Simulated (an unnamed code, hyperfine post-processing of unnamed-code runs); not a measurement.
# A contact shift by hand: 7Li in Li2FeCl4

A spin-polarised calculation (DFT, PBEsol+U, plane-wave PAW, default files (PAW set soft_2), collinear spin, scalar-relativistic; the unnamed code) with all Fe moments parallel (S = 2 each) puts a spin density ρ↑ − ρ↓ of 0.01088 e/Å³, counted along the moments, at one Li nucleus (6 Fe through links of 121 to 124° (6)). Take g = 2, spin-only moments and Θ = 0 K (a pure Curie law); γ/2π of 7Li is 16.5483 MHz/T.

**Task.** Find the contact field, the hyperfine constant and the contact shift at 340 K and 290 K, supposing that the crystal is a paramagnet with these local moments at both.

1. A spin density ρ_s carries a moment density μB ρ_s, and the contact field is B_c = (2μ₀/3) μB ρ_s. For 1 e/Å³ that is 7.769 T, so B_c = 0.08453 T.

2. With H = A S·I summed over the ions, A = γB_c/(2πS) = 16.5483 × 0.08453 / 2 = 0.699 MHz.

3. In a field B0 the paramagnet reaches only a fraction of saturation, M/M_sat = g μB (S + 1) B0 / [3 k_B (T − Θ)]. At 340 K this is 3.9513e-03 per tesla, or 4.62 % at 11.7 T.

4. The shift is that fraction of B_c over B0, so B0 drops out: δ = 0.08453 × 3.9513e-03 × 10⁶ = 334 ppm at 340 K.

5. At 290 K it scales by (340 − Θ)/(290 − Θ) = 1.172, to 392 ppm.

6. The sign says that the spin at the nucleus is parallel to the Fe moments, as where half-filled orbitals delocalise onto the site. Over this level and the 2 others of the session's ladder with the same moment and an open gap (any hybrids aside), the field runs from 0.0652 to 0.0914 T. Orbital and pseudocontact parts are not included.

The run (unnamed code, SCF and fields at the nuclei, PBEsol+U, spin-polarised, Li2FeCl4, 14 atoms, k-mesh 5×5×5, cutoff 420 eV) took 27 s on 4 threads of Intel Xeon 6975P-C (Granite Rapids), shared host.

[Hosts, paths, dates, database ids (printed as entryN), source tags and the programs' standing remarks are cut or masked in the printed files.]
